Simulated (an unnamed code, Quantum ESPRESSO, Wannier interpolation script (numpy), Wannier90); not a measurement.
# MnPt3: anomalous Hall and Nernst conductivities from Wannier functions, part 3 of 3

Wanted: a Wannier model of MnPt3 with spin–orbit coupling, checked against the run, and its Hall response.

Quantum ESPRESSO and Wannier90; PBE, plane waves, spinors with spin–orbit coupling; Wannier interpolation.

So far. Step 2 (SCF on spinors): The run ends ferromagnetic, in the typed pattern.

## (9) Sums over the zone

Level of this step: Wannier interpolation of PBE plane-wave DFT on spinors with spin-orbit coupling, PseudoDojo norm-conserving fully relativistic potentials; rigid bands, intrinsic parts; majority spin along the axis (Wannier interpolation script (numpy)).

The Berry curvature peaks sharply where spin–orbit coupling splits states near the Fermi energy, so the sum is repeated on finer meshes, and a temperature smooths the occupation step.

A script takes Wannier90's subspace and gauge as they are, with no iterations of its own, and reads the exact spin matrices. Pairs of states closer than 0.02 eV are damped in the spin and orbital sums (the key broadening serves the optics alone). Meshes are rounded to multiples of the Wannier mesh, and the results are averaged over the point group, which imposes its zeros and equalities. The key l_leaves_out drops the listed p shells from the orbital operator. Vectors are given as (σ_yz, σ_zx, σ_xy). The axis is that of the majority spin, which the programs print as a positive magnetization (up less down electrons); the magnetic moment of electrons points against their spin, so papers that count along it give the other sign.

Contents of berry.in:

```
seed = w
model = wannier90
reduce_mesh = true
fermi_energy = 21.71310
temperature = 300
threads = 8
electrons = 37
moments = 2.668 2.668 0.000  0.079 0.081 -0.000  0.081 0.079 -0.000  0.081 0.081 0.000
meshes = 16 16 16  36 36 36  52 52 52
outer_window = 11.66 64.56
frozen_window = 11.66 24.71
l_leaves_out = 2 5 8 11  # p shells of the metals
broadening = 0.2
plane = -0.5 -0.0 -0.5  1 0 0  0 0 1
plane_points = 61
node_window = 0.2
node_mesh = 10
```

On the command line:

```bash
$ python berry.py berry.in
```

The log of the run:

```text
Wannier interpolation of Berry-phase quantities

 bands 146, functions 72, k-points 64 (4 4 4), neighbours 6
 states in the outer window: 134 to 145; frozen: 44 to 48
 subspace: Omega_I = 53.5914 A^2 [...]; least singular value of the projections 1.43e-01; [...]; share on the trial orbitals 0.9921
 total spread 93.4170 A^2
   n      centre (A)                     spread (A^2)
   1    0.0000    0.0000    0.0000     1.7264
   2    0.0000    0.0000    0.0000     1.7264
   3    0.0000    0.0000    0.0000     1.7915
   4    0.0000    0.0000    0.0000     1.7915
   5    0.0000    0.0000    0.0000     1.7915
   6    0.0000    0.0000    0.0000     1.7915
[...]
sums are averaged over 8 operations of the point group (4 with time reversal)
 Fermi level of the model for 37 electrons at 300 K: 21.6792 eV (-34 meV from the typed one)
 model ready after 29 s

 anomalous Hall conductivity at the Fermi level (S/cm)
   mesh            T = 0: yz          zx          xy    |  T: yz          zx          xy       seconds   points summed
   16   16   16       -644.7      -644.7         0.0  |      -727.1      -727.1         0.0      17.1      4096
   36   36   36       -819.4      -819.4         0.0  |      -770.5      -770.5         0.0      33.7      8000
   52   52   52       -756.5      -756.5         0.0  |      -778.7      -778.7         0.0      89.9     21952
 mesh 16 16 16: spin Hall z:xy x:yz y:zx      91.6     527.6     276.4; orbital    1669.6    1759.9    1613.6; Nernst   0.080   0.080   0.000
 mesh 36 36 36: spin Hall z:xy x:yz y:zx      95.8     525.7     267.4; orbital    1698.3    1782.2    1692.0; Nernst  -2.062  -2.062   0.000
 mesh 52 52 52: spin Hall z:xy x:yz y:zx     102.7     517.8     271.1; orbital    1675.7    1758.4    1650.8; Nernst  -1.422  -1.422   0.000
 largest part removed by the averaging on the shifted mesh 16 16 16 (noise of model and mesh): ahc 127, shc 122, ohc 43

 at the Fermi level, T = 300 K: states below 36.998, density of states 3.341 /eV a cell
 anomalous Nernst conductivity yz zx xy (A/(m K)):    -1.422    -1.422     0.000
 plasma energies xx yy zz (eV):    5.160    5.160    5.149
 spin moment of the model (muB):    2.960    2.960    0.000
 orbital moment about the atoms (muB):   0.0305   0.0305   0.0000
 spin Hall conductivity ((hbar/e) S/cm); rows current, columns field
   x         0.0        0.0     -132.0
             0.0        0.0      517.8
           521.4     -271.1        0.0
   y         0.0        0.0     -517.8
             0.0        0.0      132.0
           271.1     -521.4        0.0
   z       142.0      102.7        0.0
          -102.7     -142.0        0.0
             0.0        0.0        0.0
 orbital (atom-centred) Hall conductivity ((hbar/e) S/cm); rows current, columns field
   x         0.0        0.0       90.9
             0.0        0.0     1758.4
           161.3    -1650.8        0.0
   y         0.0        0.0    -1758.4
             0.0        0.0      -90.9
          1650.8     -161.3        0.0
   z       -15.9     1675.7        0.0
         -1675.7       15.9        0.0
             0.0        0.0        0.0
[...]
curvature map on 61 x 61 points: largest |Omega| x y z (A^2)      694.5     1942.0      410.3

 touching points of neighbouring bands within 0.2 eV: 29 found (58 s; the search isn't exhaustive)
    k (fractional)              lower band  E-EF (eV)  Chern number
  -0.3103  -0.2795   0.5000       38       0.041 line or unresolved
  -0.4898  -0.4959   0.4137       37       0.030 line or unresolved
  -0.4748  -0.4748   0.5000       38       0.051       -1
   0.4310   0.4310  -0.4820       38       0.178       -1
   0.3103   0.2795   0.5000       38       0.041 line or unresolved
  -0.2800   0.2800   0.4307       37       0.019 line or unresolved
   0.2800  -0.2800   0.4307       37       0.019 line or unresolved
  -0.2384   0.2384  -0.3890       37       0.048 line or unresolved
   0.2384  -0.2384  -0.3890       37       0.048 line or unresolved
   0.0541  -0.0541  -0.0916       32      -0.087 line or unresolved
  -0.0541   0.0541  -0.0916       32      -0.087 line or unresolved
   0.4528  -0.4528  -0.4630       37       0.091 line or unresolved
  -0.4528   0.4528  -0.4630       37       0.091 line or unresolved
   0.0811   0.2246   0.0000       35      -0.140       +1
   0.2246   0.0811   0.0000       35      -0.140       +1
  -0.0963  -0.0963   0.0000       32      -0.138 line or unresolved
  -0.1891   0.0125   0.0000       34      -0.020       -1
   0.0125  -0.1891   0.0000       34      -0.020       -1
  -0.0366   0.0366  -0.2467       35      -0.166 line or unresolved
   0.0004  -0.0004   0.2152       36      -0.060 line or unresolved
   0.0328   0.0666  -0.0851       32      -0.008 line or unresolved
   0.0666   0.0328  -0.0851       32      -0.008 line or unresolved
  -0.0021   0.2261   0.0000       36      -0.097       +1
   0.2261  -0.0021   0.0000       36      -0.097       +1
   0.0327  -0.0327   0.2403       35      -0.147 line or unresolved
   0.4844  -0.1715  -0.0909       38      -0.043 line or unresolved
  -0.1715   0.4844  -0.0909       38      -0.043 line or unresolved
   0.4981  -0.4981   0.4760       38       0.017 line or unresolved
  -0.4981   0.4981   0.4760       38       0.017 line or unresolved

 done after 270 s
```

Elapsed: 4.5 min, on 8 threads of Arm Neoverse N1, shared host; peak memory 0.99 GiB; 23 min of CPU time.

Counting electrons on the dense mesh moves the Fermi energy by -34 meV from the typed one; the mesh and smearing of the self-consistent run and the miss of the model all enter. All sums of the script use the moved value.

The model follows the run's bands within 1.5 eV of the Fermi energy to 4.1 meV r.m.s. and 24 meV at worst, inside the 50 and 400 meV that were set as limits.

On the meshes from coarse to fine the Hall conductivity along the spin axis at 300 K reads -1028, -1090 and -1101 S/cm. The last step changes it by about 1 %, so at the Fermi energy the sum has settled for this model.

T = 300 K, mesh [52, 52, 52]. Table of anomalous Hall conductivity, yz = zx by shift of the Fermi energy, zero at the neutral filling:

shift of the Fermi energy (eV), anomalous Hall conductivity, yz = zx (S/cm) and a bar from the least value:
```
    -1.50        487 ##############################
    -1.40        437 #############################
    -1.30        336 ############################
    -1.20         14 ######################
    -1.10       -336 #################
    -1.00       -237 ##################
    -0.90       -398 ###############
    -0.80       -791 #########
    -0.65       -743 ##########
    -0.55       -718 ##########
    -0.45      -1077 ####
    -0.35      -1296 #
    -0.25      -1344 
    -0.15      -1168 ###
    -0.05       -887 #######
     0.00       -779 #########
     0.05       -692 ###########
     0.15       -505 ##############
     0.25       -557 #############
     0.35       -517 ##############
     0.45       -392 ################
     0.55       -243 ##################
     0.65       -190 ###################
     0.80       -266 ##################
     0.90       -283 #################
     1.00       -227 ##################
     1.10       -190 ###################
     1.20       -178 ###################
     1.30        -51 #####################
     1.40        -21 ######################
     1.50        113 ########################
```

Sign(Ω) log10(1 + |Ω|/Å²), Ω along x of the filled states over k along [1.0, 0.0, 0.0] and k along [0.0, 0.0, 1.0].

Values, 12 rows by 16 columns, each cell a mean:
```
-0.09 -0.07 -0.06 -0.22 -0.13  0.05  0.20  0.12  0.12  0.20  0.05 -0.13 -0.22 -0.06 -0.07 -0.09
-0.05 -0.01  0.04  0.08 -0.08 -0.27  0.12  0.04  0.04  0.12 -0.27 -0.08  0.08  0.04 -0.01 -0.05
-0.09  0.02  0.15  0.25  0.31  0.24  0.34 -0.05 -0.05  0.34  0.24  0.31  0.25  0.15  0.02 -0.09
-0.02 -0.63 -0.35  0.42  0.14  0.47  0.96  1.02  1.02  0.96  0.47  0.14  0.42 -0.35 -0.63 -0.02
-0.35 -0.61 -0.71  0.60  0.81  0.44  0.87  1.30  1.30  0.87  0.44  0.81  0.60 -0.71 -0.61 -0.35
-0.20 -0.17 -0.12  0.03  1.13  1.15  1.35  0.98  0.98  1.35  1.15  1.13  0.03 -0.12 -0.17 -0.20
-0.20 -0.17 -0.12  0.03  1.13  1.15  1.35  0.98  0.98  1.35  1.15  1.13  0.03 -0.12 -0.17 -0.20
-0.35 -0.61 -0.71  0.60  0.81  0.44  0.87  1.30  1.30  0.87  0.44  0.81  0.60 -0.71 -0.61 -0.35
-0.02 -0.63 -0.35  0.42  0.14  0.47  0.96  1.02  1.02  0.96  0.47  0.14  0.42 -0.35 -0.63 -0.02
-0.09  0.02  0.15  0.25  0.31  0.24  0.34 -0.05 -0.05  0.34  0.24  0.31  0.25  0.15  0.02 -0.09
-0.05 -0.01  0.04  0.08 -0.08 -0.27  0.12  0.04  0.04  0.12 -0.27 -0.08  0.08  0.04 -0.01 -0.05
-0.09 -0.07 -0.06 -0.22 -0.13  0.05  0.20  0.12  0.12  0.20  0.05 -0.13 -0.22 -0.06 -0.07 -0.09
```
Columns: k along [1.0, 0.0, 0.0] from -0.5 to 0.5; rows upwards: k along [0.0, 0.0, 1.0] from -0.5 to 0.5.

Touching points found near the Fermi energy:

```csv
k1,k2,k3,lower band of the model,E - EF (eV),Chern number (0: line or unresolved)
-0.3103,-0.2795,0.5,38,0.041,0
-0.4898,-0.4959,0.4137,37,0.03,0
-0.4748,-0.4748,0.5,38,0.051,-1
0.431,0.431,-0.482,38,0.178,-1
0.3103,0.2795,0.5,38,0.041,0
-0.28,0.28,0.4307,37,0.019,0
0.28,-0.28,0.4307,37,0.019,0
-0.2384,0.2384,-0.389,37,0.048,0
0.2384,-0.2384,-0.389,37,0.048,0
0.0541,-0.0541,-0.0916,32,-0.087,0
-0.0541,0.0541,-0.0916,32,-0.087,0
0.4528,-0.4528,-0.463,37,0.091,0
-0.4528,0.4528,-0.463,37,0.091,0
0.0811,0.2246,0,35,-0.14,1
0.2246,0.0811,0,35,-0.14,1
-0.0963,-0.0963,0,32,-0.138,0
-0.1891,0.0125,0,34,-0.02,-1
0.0125,-0.1891,0,34,-0.02,-1
-0.0366,0.0366,-0.2467,35,-0.166,0
4.00e-4,-4.00e-4,0.2152,36,-0.06,0
0.0328,0.0666,-0.0851,32,-0.008,0
0.0666,0.0328,-0.0851,32,-0.008,0
-0.0021,0.2261,0,36,-0.097,1
0.2261,-0.0021,0,36,-0.097,1
0.0327,-0.0327,0.2403,35,-0.147,0
0.4844,-0.1715,-0.0909,38,-0.043,0
-0.1715,0.4844,-0.0909,38,-0.043,0
0.4981,-0.4981,0.476,38,0.017,0
-0.4981,0.4981,0.476,38,0.017,0
```

Lorentzian half width 0.2 eV; sound only where both levels lie in the frozen window. Interband conductivity against photon energy:

```
photon energy (eV)  Re xx = Re yy (S/cm)  Re zz (S/cm)  Re yz = Re zx (S/cm)  Im yz = Im zx (S/cm)
             0.000                  5029          4982                  -824                     0
             0.500                  5134          5221                  -893                  -411
             1.000                  5286          5286                  -381                  -798
             1.500                  6036          6092                   -51                  -717
             2.000                  7609          7585                   415                  -614
             2.500                  8292          8277                   641                    20
             3.000                  7580          7558                    44                   303
             3.500                  6025          6035                  -184                    35
             4.000                  4883          4902                  -104                   -98
             4.500                  4058          4060                   -44                  -122
             5.000                  3707          3717                   -15                  -107
             5.500                  3532          3523                     7                  -119
             6.000                  3460          3454                    -1                   -89
```

## (10) Spin Hall conductivity by postw90

postw90 gives one component by its own formula, as a check of size and sign.

Contents of w.win:

```
(the same file with)
berry = true
berry_task = shc
shc_method = qiao
berry_kmesh = 16 16 16
shc_alpha = 1
shc_beta = 2
shc_gamma = 3
kubo_adpt_smr = false
kubo_smr_fixed_en_width = 0.05
fermi_energy_min = 20.7131
fermi_energy_max = 22.7131
fermi_energy_step = 0.1
```

On the command line:

```bash
$ OMP_NUM_THREADS=1 mpirun -n 8 postw90.x w > shc.out
```

The log of the run:

```text
[excerpt: banners, tables of k-points and intermediate centres left out]
                                    SYSTEM
                                    ------
                              Lattice Vectors (Ang)
                    a_1     3.900000   0.000000   0.000000
                    a_2     0.000000   3.900000   0.000000
                    a_3     0.000000   0.000000   3.900000
                   Unit Cell Volume:      59.31900  (Ang^3)
                        Reciprocal-Space Vectors (Ang^-1)
                    b_1     1.611073   0.000000   0.000000
                    b_2     0.000000   1.611073   0.000000
                    b_3     0.000000   0.000000   1.611073
 *----------------------------------------------------------------------------*
 |   Site       Fractional Coordinate          Cartesian Coordinate (Ang)     |
 +----------------------------------------------------------------------------+
 | mn   1   0.00000   0.00000   0.00000   |    0.00000   0.00000   0.00000    |
 | pt   1   0.00000   0.50000   0.50000   |    0.00000   1.95000   1.95000    |
 | pt   2   0.50000   0.00000   0.50000   |    1.95000   0.00000   1.95000    |
 | pt   3   0.50000   0.50000   0.00000   |    1.95000   1.95000   0.00000    |
 *----------------------------------------------------------------------------*
 *-------------------------------- POSTW90 -----------------------------------*
 |  Number of Wannier Functions               :                72             |
 |  Number of electrons per state             :                 1             |
 |  Scissor shift applied to conduction bands :             0.000             |
 |  Number of valence bands                   :       not defined             |
 |  Fermi energy     :      21 steps from   20.713 to   22.713 eV             |
[... cut ...]
 +----------------------------------------------------------------------------+
 | Completeness relation is fully satisfied [Eq. (B1), PRB 56, 12847 (1997)]  |
 +----------------------------------------------------------------------------+
 |                  b_k Vectors (Ang^-1) and Weights (Ang^2)                  |
 |                  ----------------------------------------                  |
 |            No.         b_k(x)      b_k(y)      b_k(z)        w_b           |
 |            ---        --------------------------------     --------        |
 +----------------------------------------------------------------------------+
 |                           b_k Directions (Ang^-1)                          |
 |                           -----------------------                          |
 |            No.           x           y           z                         |
 |            ---        --------------------------------                     |
 +----------------------------------------------------------------------------+
 Reading restart information from file w.chk :
 written on   at 20:17:00 ... done
 Reading overlaps from w.mmn in get_AA_R
 Reading spin matrices from w.spn in get_SS_R : Created
 Reading spin matrices from w.spn in get_SHC_R : Created
 Reading overlaps from w.mmn in get_SHC_R
 Properties calculated in module  b e r r y
   * Spin Hall Conductivity
     Qiao's SHC (Phys.Rev.B 98.214402)
     Fermi energy scan
 Calculation started
   k-points       wall      diff
 Interpolation grid: 16 16 16
 Using fixed smearing
       fixed smearing width    0.050 eV
 Output data files related to Spin Hall conductivity:
   * w-shc-fermiscan.dat
 All done: postw90 exiting
```

The component asked for, z:xy, has its spin off the axis of the moments.

T = 0 K, mesh [16, 16, 16]. Table of spin Hall conductivity, z:xy by shift of the Fermi energy, zero at the Fermi energy typed for the model:

```csv
shift of the Fermi energy (eV),"spin Hall conductivity, z:xy ((hbar/e) S/cm)"
-1.000,-154
-0.900,156
-0.800,-208
-0.700,251
-0.600,587
-0.500,722
-0.400,556
-0.300,406
-0.200,317
-0.100,191
0.000,339
0.100,550
0.200,673
0.300,585
0.400,490
0.500,355
0.600,521
0.700,318
0.800,268
0.900,211
1.000,237
```

The scan is centred on the Fermi energy typed for the model. At zero temperature and on this coarse mesh it is a rough check: at zero shift it gives 339, and the dense sum at 300 K gave 103 for this component, at a Fermi energy moved by -34 meV. The two also damp close pairs of states differently (0.05 and 0.02 eV), which matters where spin–orbit splittings are that small.

## (11) By hand

The volume an atom is 14.83 Å³, and its cube root, d = 2.46 Å, serves as a length scale. One conductance quantum over that length gives (e²/h)/d = 3.874×10⁻⁵ S / 2.46×10⁻⁸ cm = 1575 S/cm. The computed -1101 S/cm is -0.70 of that. For a sample with a resistivity of 50 μΩ cm (σ = 2×10⁴ S/cm, a value assumed for the example) the Hall angle would be -1101/20000 = -5.5 %.

## (12) Outcome

```yaml
state: ferromagnetic
anomalous_hall_conductivity_at_300_k_yz_zx_xy: -779, -779, 0 S/cm
anomalous_nernst_conductivity_at_300_k: -1.4, -1.4, 0 A/(m K), in doubt
wannier_functions: 72, miss along the path 4.1 meV r.m.s. near the Fermi energy
```

In words: At 300 K the intrinsic Hall conductivity along the spin axis is -1101 S/cm. In doubt: the Nernst value (not converged in the mesh). A shift of the Fermi energy by ±0.1 eV moves the largest component between -1025 and -574 S/cm, so doping, disorder or another functional can change it much. The curvature is concentrated in small spots (up to 694 Å² on the map), which is why the sums need dense meshes. The search found 8 touching points with a Chern number within 0.2 eV of the Fermi energy; their charges sum to +0. No headline spin Hall value is taken, since the listed components don't have their spin along these moments. Only the intrinsic part is computed; wherever there are carriers, scattering adds side-jump and skew parts of either sign. The typed magnetic state was kept; it was not shown to be the lowest, and a real sample may order otherwise.

[Logs and program files are shortened in this print: banners, set-up blocks, solver, clock and traceback lines can be left out without a mark of their own.]

[Logs are printed without paths, hosts, clocks, repeated set-up lines and the standing remarks that a program may print on its own settings, such as how far it seeks lower states.]

[Hosts, paths, dates, database ids (printed as entryN), source tags and the programs' standing remarks are cut or masked in the printed files.]

[Where a cell is said to come from a database of computed structures, the database is the Materials Project.]

[Lattice constants of own cells that a recipe calls measured were typed without a cited source.]

[This study's Quantum ESPRESSO runs used version 7.5.]
